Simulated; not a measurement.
# The vacancy V_F in LaOF (R-3m) at charge 0

Wanted: the geometry of V_F at charge 0 in LaOF (R-3m), and the states that it brings. We take a cell of 36 host atoms with 1 F taken out.

Main program and level: unnamed code; plane-wave PAW DFT, r2SCAN; relaxation and single points of a defect supercell.

## 1. Set-up

The cell holds 35 atoms: 12 La, 12 O and 11 F. Its edges and angles: a = 8.097 Å, b = 12.145 Å, c = 7.135 Å, α = 73.5°, β = 73.5°, γ = 60.0°. It derives from LaOF (space group R-3m). Nearest the centre at fractional (0.565, 0.376, 0.612): La2 at 2.58 Å, La8 at 2.58 Å, La20 at 2.58 Å, La25 at 2.60 Å, F24 at 2.78 Å, F12 at 2.78 Å, F6 at 2.78 Å, O27 at 2.91 Å.

Coordinates:

```xyz
35
Lattice="-4.0484 7.0121 0.0000 -12.1452 0.0000 0.0000 -2.0242 1.1687 6.7417" Properties=species:S:1:pos:R:3 pbc="T T T"
La   -2.0242    1.1687    1.5205
La   -6.0726    3.5060    5.2212
O    -4.0484    2.3374    5.8541
O    -4.0484    2.3374    0.8876
F    -2.0242    1.1687    4.1251
F    -6.0726    3.5060    2.6165
La   -6.0726    1.1687    1.5205
La  -10.1210    3.5060    5.2212
O    -8.0968    2.3374    5.8541
O    -8.0968    2.3374    0.8876
F    -6.0726    1.1687    4.1251
F   -10.1210    3.5060    2.6165
La  -10.1210    1.1687    1.5205
La  -14.1694    3.5060    5.2212
O   -12.1452    2.3374    5.8541
O   -12.1452    2.3374    0.8876
F   -10.1210    1.1687    4.1251
F   -14.1694    3.5060    2.6165
La   -4.0484    4.6747    1.5205
La   -8.0968    7.0121    5.2212
O    -6.0726    5.8434    5.8541
O    -6.0726    5.8434    0.8876
F    -4.0484    4.6747    4.1251
F    -8.0968    7.0121    2.6165
La   -8.0968    4.6747    1.5205
La  -12.1452    7.0121    5.2212
O   -10.1210    5.8434    5.8541
O   -10.1210    5.8434    0.8876
F   -12.1452    7.0121    2.6165
La  -12.1452    4.6747    1.5205
La  -16.1937    7.0121    5.2212
O   -14.1694    5.8434    5.8541
O   -14.1694    5.8434    0.8876
F   -12.1452    4.6747    4.1251
F   -16.1937    7.0121    2.6165
```

The host's dielectric constants go in as inputs: (3.76, 3.76, 3.45) for the electrons alone, (16.54, 16.54, 14.88) with the ions, computed on the host (DFPT, PBEsol).

The cell's shortest repeat is 7.1 Å.

Spin is on, and the cell's moment is fixed at 1 μB.

## 2. Relaxing the atoms, r2SCAN

Each atom starts 0.03 Å or so off its site in a random direction. Forces are taken at the zone centre alone. The electron count is odd, so at least one spin is unpaired; this run locks the moment at 1 μB.

File q0_M1.relax/input.yaml:

```yaml
crystal:
  lattice:
    - [-2.02420682, 3.50602905, 0.0]
    - [-4.04841363, 0.0, 0.0]
    - [-2.02420682, 1.16867635, 6.74168288]
  atoms:
    - { symbol: La, position: [0.25815392, 0.25815392, 0.22553823] }
    - { symbol: La, position: [0.74184608, 0.74184608, 0.77446177] }
    - { symbol: O, position: [0.37721748, 0.37721748, 0.86834757] }
    - { symbol: O, position: [0.62278252, 0.62278252, 0.13165243] }
    - { symbol: F, position: [0.12937116, 0.12937116, 0.61188652] }
    - { symbol: F, position: [0.87062884, 0.87062884, 0.38811348] }
  supercell: [2, 3, 1]
  defects: [{ vacancy: 28 }]
basis:
  ecutwfc: 500
  xc_grid: 2
hamiltonian:
  xc: r2scan
kpoints:
  mp_grid: { grid: [1, 1, 1] }
magnetization:
  spin_polarized: true
  initial_magnetization: 1
  spin_locking: { lock_magnetization: hard }
scf:
  occupations: { method: fixed }
  max_iter: 60
output:
  forces: true
  charged_corrections:
    epsilon: [3.76, 3.76, 3.45]
    static_epsilon: [16.54, 16.54, 14.88]
relax:
  f_tol: 0.02
  max_steps: 80
  random_displacement: { amplitude: 0.03, seed: 493 }
checkpoint:
  write: "../q0_M1.relax.run"
  compress: false
  write_wavefunctions: true
  write_every: 100000
```

Launch:

```
$ dft run input.yaml --threads 4 --pin off --max-ram 6594MiB --backend cpu --events-out ev --progress --plain --runs-dir out
```

Numbers of over 12 decimals in the logs are rounded to 6 here.

The program printed:

```text
[... repeated set-up lines and file paths are left out, and long positions are rounded to six places ...]
Warning: This run holds its total moment fixed (magnetization.spin_locking.lock_magnetization: hard) and mixes its density by anderson or broyden (scf.mixing.algorithm, typed or taken by auto). [...]
Engine: dft, aarch64-unknown-linux-gnu
Pseudopotentials: kind: paw
Pseudopotential: La, paw, valence charge 11, recommended cutoff 500 eV (meta_gga), La.paw
Pseudopotential: O, paw, valence charge 6, recommended cutoff 500 eV (meta_gga), O.paw
Pseudopotential: F, paw, valence charge 7, recommended cutoff 500 eV (meta_gga), F.paw
Functional definition: r2SCAN
  parameter k0 = 0.174
  parameter k1 = 0.065
  parameter a1 = 4.9479
  exchange = r2scan_x(k0 = k0, k1 = k1, a1 = a1)
  correlation = r2scan_c
Crystal: 35 atoms, lattice volume = 574.143 Å³
Basis set: ecut = 500 eV, 14589 PW (Γ), exchange–correlation on 120×180×108 points (8 copies of the dense FFT grid, shifted against one another)
Bands: 176, of which v1, the nominal top of the filled ones, is band 141 counted from 1 (140 counted from 0)
Symmetry: 1 space group operations
k-points: 1
Non-local potential: La, projectors of the file, l = 0: 3, l = 1: 2, l = 2: 2, l = 3: 3
Non-local potential: O, projectors of the file, l = 0: 2, l = 1: 2, l = 2: 1
Non-local potential: F, projectors of the file, l = 0: 2, l = 1: 2, l = 2: 1
PAW form: soft (Blöchl's): semilocal exchange-correlation on the pseudo side does not see the compensation charge
PAW frozen core: La, regenerated for the run's functional (the file was generated under x = pbe(κ = 0.804, μ = 0.219515), c = pbe(β = 0.066725))
PAW frozen core: O, regenerated for the run's functional (the file was generated under x = pbe(κ = 0.804, μ = 0.219515), c = pbe(β = 0.066725))
PAW frozen core: F, regenerated for the run's functional (the file was generated under x = pbe(κ = 0.804, μ = 0.219515), c = pbe(β = 0.066725))
PAW one-centre angular grid: La, 974 points (default); XC on 160 Gauss nodes
PAW one-centre angular grid: O, 302 points (default); XC on 160 Gauss nodes
PAW one-centre angular grid: F, 302 points (default); XC on 160 Gauss nodes
Initial density: superposition of atomic densities (chi_scale 0.1, normalization cell, long waves kept (reshape's long-wave potential 0.52 eV rms))
Starting moments: Σ|m| = 1 μB on 35 of 35 sites
Initial wavefunctions: pseudopotential atomic-orbital guess
Functional: x = r2scan, c = r2scan; τ floored in thin density (d = 2e-4 eV/Å³)
SCF iter   1: F=—  HF=-91052.802427 eV  |F-HF|=—  |Δ(HF+E_count)|=         —  Δρ=1.35e-1 (↑1.32e-1 ↓1.35e-1)  dr2=6.74e2  dr2_τ=3.62e0  dr2_m=1.98e-1  M=1.000 μB ∫|m|=1.108 μB  β_m=1.20  ethr=3.10e-3  ⟨swp⟩=5.0  Hψ=1284  notcnv=0  defer=45
preconditioner: auto → Resta (q_TF=auto, 2.422 Å⁻¹)  ε∞=5.5  [insulator: Δε(μ)=0.064 eV  Ē_g=11.647 eV  n_scr=134 (ndim 8)  ℏωp=24.8 eV  f_vac=0.000  ε∞_Penn≈5.5]
spin=Collinear: Resta preconditioning applied to the charge; magnetization (m = ρ↑ − ρ↓) channel mixes plain (no charge-response kernel on spin).
SCF iter   2: F=—  HF=-90992.596260 eV  |F-HF|=—  |Δ(HF+E_count)|=    6.02e1  Δρ=3.58e-2 (↑3.07e-2 ↓3.58e-2)  dr2=3.88e1  dr2_τ=2.23e0  dr2_m=2.94e-1  M=1.000 μB ∫|m|=1.090 μB  β_m=1.20  ethr=3.10e-3  ⟨swp⟩=7.0  Hψ=1024  notcnv=0  defer=65  κ⁻¹=1.0e0(r=1)
SCF iter   3: F=—  HF=-90988.898370 eV  |F-HF|=—  |Δ(HF+E_count)|=    3.70e0  Δρ=2.02e-2 (↑2.02e-2 ↓1.97e-2)  dr2=1.85e1  dr2_τ=1.10e-1  dr2_m=1.00e-2  M=1.000 μB ∫|m|=1.076 μB  β_m=1.20  ethr=3.10e-3  ⟨swp⟩=4.0  Hψ=661  notcnv=0  defer=66  κ⁻¹=1.2e-2(r=2)
SCF iter   4: F=—  HF=-90986.495872 eV  |F-HF|=—  |Δ(HF+E_count)|=    2.40e0  Δρ=1.16e-2 (↑1.16e-2 ↓1.15e-2)  dr2=5.83e0  dr2_τ=1.28e-1  dr2_m=1.06e-2  M=1.000 μB ∫|m|=1.068 μB  β_m=1.20  ethr=3.10e-3  ⟨swp⟩=4.0  Hψ=654  notcnv=0  defer=66  κ⁻¹=2.6e-3(r=3)
SCF iter   5: F=—  HF=-90985.756233 eV  |F-HF|=—  |Δ(HF+E_count)|=   7.40e-1  Δρ=7.24e-3 (↑6.65e-3 ↓7.24e-3)  dr2=1.55e0  dr2_τ=2.52e-2  dr2_m=6.39e-3  M=1.000 μB ∫|m|=1.053 μB  β_m=1.20  ethr=2.08e-3  ⟨swp⟩=7.0  Hψ=583  notcnv=0  defer=66  κ⁻¹=7.7e-4(r=4)
SCF iter   6: F=—  HF=-90985.559869 eV  |F-HF|=—  |Δ(HF+E_count)|=   1.96e-1  Δρ=3.21e-3 (↑3.21e-3 ↓3.18e-3)  dr2=2.93e-1  dr2_τ=1.26e-2  dr2_m=9.56e-4  M=1.000 μB ∫|m|=1.047 μB  β_m=1.20  ethr=5.53e-4  ⟨swp⟩=5.5  Hψ=553  notcnv=0  defer=67  κ⁻¹=1.5e-4(r=5)
SCF iter   7: F=—  HF=-90985.609047 eV  |F-HF|=—  |Δ(HF+E_count)|=   4.92e-2  Δρ=2.18e-3 (↑2.18e-3 ↓2.18e-3)  dr2=1.12e-1  dr2_τ=2.16e-3  dr2_m=2.21e-4  M=1.000 μB ∫|m|=1.045 μB  β_m=1.20  ethr=1.04e-4  ⟨swp⟩=5.5  Hψ=482  notcnv=0  defer=67  κ⁻¹=4.7e-5(r=6)
SCF iter   8: F=—  HF=-90985.655672 eV  |F-HF|=—  |Δ(HF+E_count)|=   4.66e-2  Δρ=8.15e-4 (↑7.76e-4 ↓8.15e-4)  dr2=1.44e-2  dr2_τ=2.02e-4  dr2_m=6.35e-5  M=1.000 μB ∫|m|=1.041 μB  β_m=1.20  ethr=3.99e-5  ⟨swp⟩=7.5  Hψ=625  notcnv=0  defer=67  κ⁻¹=9.6e-6(r=7)
SCF iter   9: F=—  HF=-90985.659878 eV  |F-HF|=—  |Δ(HF+E_count)|=   4.21e-3  Δρ=4.89e-4 (↑4.89e-4 ↓4.83e-4)  dr2=5.73e-3  dr2_τ=5.95e-5  dr2_m=5.31e-6  M=1.000 μB ∫|m|=1.041 μB  β_m=1.20  ethr=5.12e-6  ⟨swp⟩=6.5  Hψ=611  notcnv=0  defer=67  κ⁻¹=1.4e-6(r=8)
SCF iter  10: F=—  HF=-90985.661123 eV  |F-HF|=—  |Δ(HF+E_count)|=   1.24e-3  Δρ=1.99e-4 (↑1.96e-4 ↓1.99e-4)  dr2=9.73e-4  dr2_τ=1.35e-5  dr2_m=1.22e-5  M=1.000 μB ∫|m|=1.041 μB  β_m=1.20  ethr=2.04e-6  ⟨swp⟩=4.0  Hψ=593  notcnv=0  defer=67  κ⁻¹=2.0e-5(r=8)
SCF iter  11: F=—  HF=-90985.661416 eV  |F-HF|=—  |Δ(HF+E_count)|=   2.93e-4  Δρ=9.97e-5 (↑9.97e-5 ↓9.88e-5)  dr2=2.00e-4  dr2_τ=4.01e-6  dr2_m=2.07e-6  M=1.000 μB ∫|m|=1.041 μB  β_m=1.20  ethr=3.46e-7  ⟨swp⟩=4.0  Hψ=519  notcnv=0  defer=67  κ⁻¹=2.1e-5(r=8)
SCF iter  12: F=—  HF=-90985.661506 eV  |F-HF|=—  |Δ(HF+E_count)|=   9.09e-5  Δρ=6.17e-5 (↑6.02e-5 ↓6.17e-5)  dr2=6.89e-5  dr2_τ=1.25e-6  dr2_m=2.01e-7  M=1.000 μB ∫|m|=1.041 μB  β_m=1.20  ethr=7.13e-8  ⟨swp⟩=2.5  Hψ=488  notcnv=0  defer=67  κ⁻¹=4.9e-6(r=8)
SCF iter  13: F=—  HF=-90985.661555 eV  |F-HF|=—  |Δ(HF+E_count)|=   4.88e-5  Δρ=2.68e-5 (↑2.68e-5 ↓2.57e-5)  dr2=1.36e-5  dr2_τ=2.24e-7  dr2_m=3.78e-7  M=1.000 μB ∫|m|=1.041 μB  β_m=1.20  ethr=2.45e-8  ⟨swp⟩=2.0  Hψ=547  notcnv=0  defer=67  κ⁻¹=7.5e-6(r=8)
SCF iter  14: F=—  HF=-90985.661562 eV  |F-HF|=—  |Δ(HF+E_count)|=   6.37e-6  Δρ=1.10e-5 (↑1.02e-5 ↓1.10e-5)  dr2=2.25e-6  dr2_τ=3.71e-8  dr2_m=6.64e-8  M=1.000 μB ∫|m|=1.041 μB  β_m=1.20  ethr=3.56e-9  ⟨swp⟩=4.5  Hψ=1056  notcnv=0  κ⁻¹=1.4e-5(r=8)
[...]
SCF 5 converged in 9 iterations: F = -90985.794441 eV  dr2 = 1.11e-8
relax step   5: F+E_penalty+E_count = -90985.79444107 eV  Δ(F+E_penalty+E_count) = -7.146e-3 eV  max|allowed force component| = 1.865e-2 eV/Å  Δτ_max = 0.0107 Å  (9 SCF iters, accepted)
NSCF: frozen V_eff on 1 k-points
the band table was solved once a step of the walk had ended and its energy, with any forces and stress, was formed, with the checks that follow a solve (2136 applications of the Hamiltonian). They found nothing against the state; [...]
iter 1 solved again at ethr=3.96e-12 eV; its pass at ethr=3.10e-3 eV (dr2=1.11e-8 eV) is discarded
SCF iter   1: F=—  HF=-90985.794441 eV  |F-HF|=—  |Δ(HF+E_count)|=         —  Δρ=8.37e-7 (↑8.37e-7 ↓8.21e-7)  dr2=1.11e-8  dr2_τ=2.08e-10  dr2_m=6.97e-11  M=1.000 μB ∫|m|=1.040 μB  β_m=1.20  ethr=3.96e-12  ⟨swp⟩=1.0  Hψ=982  notcnv=0
SCF iter   2: F=-90985.794441 eV  HF=-90985.794441 eV  |F-HF|=3.99e-9  |Δ(HF+E_count)|=   2.37e-9  Δρ=6.04e-7 (↑5.98e-7 ↓6.04e-7)  dr2=6.36e-9  dr2_τ=1.06e-10  dr2_m=3.86e-12  M=1.000 μB ∫|m|=1.040 μB  ethr=3.94e-12  ⟨swp⟩=3.0  Hψ=781  notcnv=0
SCF 6 converged in 2 iterations: F = -90985.794441 eV  dr2 = 6.36e-9
NSCF: frozen V_eff on 1 k-points
the band table was solved once a step of the walk had ended and its energy, with any forces and stress, was formed, with the checks that follow a solve (1580 applications of the Hamiltonian). They found nothing against the state; [...]
SCF converged after 2 iterations
Stability not checked: this state was not tested for a lower state beside it, because the mixer in use, unlike msr1, does not test its closes by its own steps (another_mixer; see scf.mixing.algorithm and scf.lower_state_search)
Magnetization: 1.0000 μB (141.0000 up, 140.0000 down)
Absolute magnetization: 1.0410 μB (∫|ρ↑−ρ↓|, with the PAW one-centre terms)
Spin contamination: 0.0010 ħ² per cell (⟨S²⟩ above its minimum at these occupations)
Per-site moments (μB) at R_I (Å): [(0.000953277, 0.989674), (0.038467, 0.985853), (0.00576159, 0.990787), [... 32 left out ...]
Free energy (F): -90985.794441 eV
Harris-Foulkes:  -90985.794441 eV  (|F-HF|=3.99e-9)
Internal energy: -90985.794441 eV  (E = F + TS)
E sigma→0 (E₀):  -90985.794441 eV
Fermi energy:    11.023456 (↑ 11.023456, ↓ 7.665299) eV
--- Per-component energies (eV) ---
  E_band       = -750.123770
  E_kinetic    = 6725.448665
  E_local      = -14602.458079  (includes V_loc(G=0)·N_el)
  E_nonlocal   = 2506.531433
  E_hartree    = 5408.484076
  E_xc         = -3360.627599
  E_vxc        = -4502.280743  (∫ρ·V_xc dr)
  E_paw        = -69410.770130  (= ΣΔE_a)
  E_vpaw       = -1969.256787  (= ΣTr[D̂ρ^β])
  E_aug_tail   = 0.023378  (compensation charges beyond the density's cutoff)
  E_vtau       = 274.901079  (kinetic-family band-sum trace: ∫τ·v_τ [+ j·A + Jᵃ·Aᵃ] dr)
  E_ewald      = -18252.519735
  E_core_change = 0.093551  (= ΣΔE_core)
  E_smearing   = -0.000000  (= −TS)
  E_closure    = 0.000000  (closes the sum)
  Σ components = -90985.794441   (vs F -90985.794441, Δ=0.00e0)
--- Forces (eV/Å), atoms counted from 1 ---
  atom   1  La     0.00287875     0.00363549    -0.01457790
  atom   2  La    -0.00270357     0.00593780    -0.00230468
  atom   3  O     -0.01859621     0.00157609     0.00940797
  atom   4  O      0.00502249     0.00727314    -0.00623093
  atom   5  F     -0.00800292    -0.00202157     0.01173591
  atom   6  F      0.00122590    -0.00638193    -0.00404474
  atom   7  La     0.00063265     0.00115957     0.00398759
  atom   8  La    -0.00717804    -0.01686588    -0.00494137
  atom   9  O     -0.00989121    -0.00206576    -0.00376005
  atom  10  O      0.01730760     0.01224228    -0.00351878
  atom  11  F     -0.00588655    -0.00153447     0.01275513
  atom  12  F      0.01794465    -0.00073671    -0.00315692
  atom  13  La    -0.00462859    -0.00270182     0.01053962
  atom  14  La     0.00015778     0.00086908     0.00763102
  atom  15  O     -0.00663897    -0.00542365    -0.00191696
  atom  16  O      0.00776614    -0.00142842     0.00452554
  atom  17  F      0.00734970     0.00126210     0.00204773
  atom  18  F     -0.00519256    -0.00600209     0.00112882
  atom  19  La     0.01288185     0.00783083     0.00887089
  atom  20  La     0.00309662    -0.00058106     0.00197405
  atom  21  O     -0.00913757    -0.00246819    -0.00620066
  atom  22  O      0.00677920     0.01630645    -0.00867917
  atom  23  F     -0.00600500    -0.00651849     0.00146022
  atom  24  F     -0.00446688     0.00384874     0.00045657
  atom  25  La    -0.00221132    -0.00270395    -0.01626407
  atom  26  La    -0.00438462    -0.00380391     0.00230316
  atom  27  O      0.00298608    -0.00810619     0.01881307
  atom  28  O      0.00491709     0.00935735    -0.00646675
  atom  29  F      0.01033577     0.00541524    -0.01556830
  atom  30  La     0.00309160     0.00090681    -0.00820681
  atom  31  La     0.00054548    -0.00013258    -0.01636290
  atom  32  O     -0.00252014     0.00539716     0.01361506
  atom  33  O     -0.00710590    -0.01184941     0.01031238
  atom  34  F      0.00511844     0.00356212     0.00345440
  atom  35  F     -0.00612409    -0.00500192     0.00293841
  max |Σ_I F_I| component: 5.76e-3 eV/Å
--- Band table (eV) ---
  k-point 0 ↑: bands = ["-22.8544", "-22.7311", "-22.7109", "-22.6749", [... 168 left out ...] "13.7572", "13.7599", "13.7674", "13.7817"]
  k-point 0 ↓: bands = ["-22.8471", "-22.7282", "-22.7045", "-22.6733", [... 168 left out ...] "13.7691", "13.7740", "13.7814", "13.7898"]
--- Relaxed structure (5 steps of the walk, 3 accepted, 0 SCFs on fresh bases) ---
  F+E_penalty+E_count = -90985.79444107 eV   max|allowed force component| = 1.865e-2 eV/Å
  atoms:
    - { symbol: La, position: [0.129383, 0.084153, 0.227183] }
    - { symbol: La, position: [0.369330, 0.247744, 0.775752] }
    - { symbol: O, position: [0.190347, 0.124458, 0.869356] }
    - { symbol: O, position: [0.309013, 0.208818, 0.134525] }
    - { symbol: F, position: [0.065193, 0.042210, 0.610997] }
    - { symbol: F, position: [0.437321, 0.291078, 0.391215] }
    - { symbol: La, position: [0.129309, 0.418179, 0.225910] }
    - { symbol: La, position: [0.368569, 0.583185, 0.776352] }
    - { symbol: O, position: [0.192207, 0.457194, 0.866882] }
    - { symbol: O, position: [0.308063, 0.542784, 0.132781] }
    - { symbol: F, position: [0.064087, 0.376161, 0.610910] }
    - { symbol: F, position: [0.437038, 0.621642, 0.390367] }
    - { symbol: La, position: [0.129279, 0.751406, 0.226480] }
    - { symbol: La, position: [0.371054, 0.914712, 0.775087] }
    - { symbol: O, position: [0.189173, 0.792037, 0.869561] }
    - { symbol: O, position: [0.310894, 0.874799, 0.132477] }
    - { symbol: F, position: [0.063281, 0.710269, 0.612242] }
    - { symbol: F, position: [0.436462, 0.956114, 0.389022] }
    - { symbol: La, position: [0.629386, 0.084962, 0.225649] }
    - { symbol: La, position: [0.871999, 0.247190, 0.775425] }
    - { symbol: O, position: [0.688564, 0.126031, 0.867117] }
    - { symbol: O, position: [0.810375, 0.207761, 0.132622] }
    - { symbol: F, position: [0.564586, 0.042493, 0.610929] }
    - { symbol: F, position: [0.932341, 0.290524, 0.390384] }
    - { symbol: La, position: [0.629993, 0.417621, 0.224012] }
    - { symbol: La, position: [0.870751, 0.581513, 0.774070] }
    - { symbol: O, position: [0.687864, 0.456481, 0.868994] }
    - { symbol: O, position: [0.811350, 0.541684, 0.130191] }
    - { symbol: F, position: [0.934579, 0.624103, 0.389792] }
    - { symbol: La, position: [0.629903, 0.750883, 0.225926] }
    - { symbol: La, position: [0.869678, 0.915441, 0.775158] }
    - { symbol: O, position: [0.690050, 0.790773, 0.868560] }
    - { symbol: O, position: [0.809764, 0.875560, 0.131034] }
    - { symbol: F, position: [0.564052, 0.709840, 0.612401] }
    - { symbol: F, position: [0.935845, 0.956321, 0.388866] }
```

The job ended after 70 s (4 threads of Arm Neoverse V2, shared host; peak memory 1.3 GiB; 4.5 min of CPU time).

Step by step:

```tsv
step	energy less that of the first step (eV)	largest force component (eV/Å)
1	0.0000	0.5799
2	0.4250	1.2349
3	-0.1257	0.1350
4	-0.1251	0.1476
5	-0.1329	0.0186
```

Relaxation steps 2, 4 were tried and not accepted.

The atoms that moved most (Å, from the sites as typed, ahead of the random displacement, the mean shift of all atoms taken out):

```tsv
atom	dx	dy	dz	length
F6	-0.027	0.018	0.017	0.036
La8	-0.027	-0.014	0.009	0.032
O27	0.031	-0.004	0.000	0.032
O9	0.009	0.024	-0.014	0.029
O10	-0.013	-0.022	0.004	0.026
La25	0.019	0.005	-0.014	0.024
O4	-0.013	-0.013	0.015	0.024
F24	0.002	-0.018	0.011	0.021
```

The relaxed structure:

```xyz
35
Lattice="-4.0484 7.0121 0.0000 -12.1452 0.0000 0.0000 -2.0242 1.1687 6.7417" Properties=species:S:1:pos:R:3 pbc="T T T"
La   -2.0057    1.1727    1.5316
La   -6.0744    3.4964    5.2299
O    -4.0419    2.3507    5.8609
O    -4.0595    2.3240    0.9069
F    -2.0134    1.1712    4.1191
F    -6.0976    3.5237    2.6374
La   -6.0597    1.1707    1.5230
La  -10.1465    3.4917    5.2339
O    -8.0856    2.3609    5.8442
O    -8.1082    2.3153    0.8952
F    -6.0646    1.1633    4.1186
F   -10.1095    3.5207    2.6317
La  -10.1078    1.1712    1.5269
La  -14.1805    3.5077    5.2254
O   -12.1455    2.3427    5.8623
O   -12.1514    2.3348    0.8931
F   -10.1219    1.1592    4.1275
F   -14.1667    3.5151    2.6227
La   -4.0367    4.6770    1.5213
La   -8.1020    7.0207    5.2277
O    -6.0735    5.8416    5.8458
O    -6.0725    5.8374    0.8941
F    -4.0384    4.6729    4.1187
F    -8.0932    6.9939    2.6318
La   -8.0760    4.6793    1.5102
La  -12.1547    7.0104    5.2185
O   -10.0879    5.8389    5.8585
O   -10.1271    5.8414    0.8777
F   -12.1525    7.0089    2.6279
La  -12.1271    4.6810    1.5231
La  -16.2081    7.0041    5.2259
O   -14.1559    5.8537    5.8556
O   -14.1774    5.8312    0.8834
F   -12.1443    4.6709    4.1286
F   -16.1906    7.0167    2.6216
```

The largest force component ends at 0.0186 eV/Å, within the tolerance of 0.02 eV/Å. The energy fell by 0.13 eV, counted from the randomly displaced start.

The atoms nearest to the centre after the run:

```tsv
atom	distance (Å)
La2	2.588
La20	2.592
La8	2.613
La25	2.615
F6	2.745
F24	2.758
F12	2.759
O9	2.883
O27	2.885
O21	2.901
```

(Part 1 of 2 ends here.)

[Logs are printed without paths, hosts, clocks, repeated set-up lines and the standing remarks that a program may print on its own settings, such as how far it seeks lower states.]

[Hosts, paths, dates, database ids (printed as entryN), source tags and the programs' standing remarks are cut or masked in the printed files.]

[A defect's name tells the site on which it was built; relaxed atoms can leave that site.]

[For some hosts the program warned that the k-mesh of the response run may be too coarse for force constants and the static dielectric constant; such warnings are not shown here.]
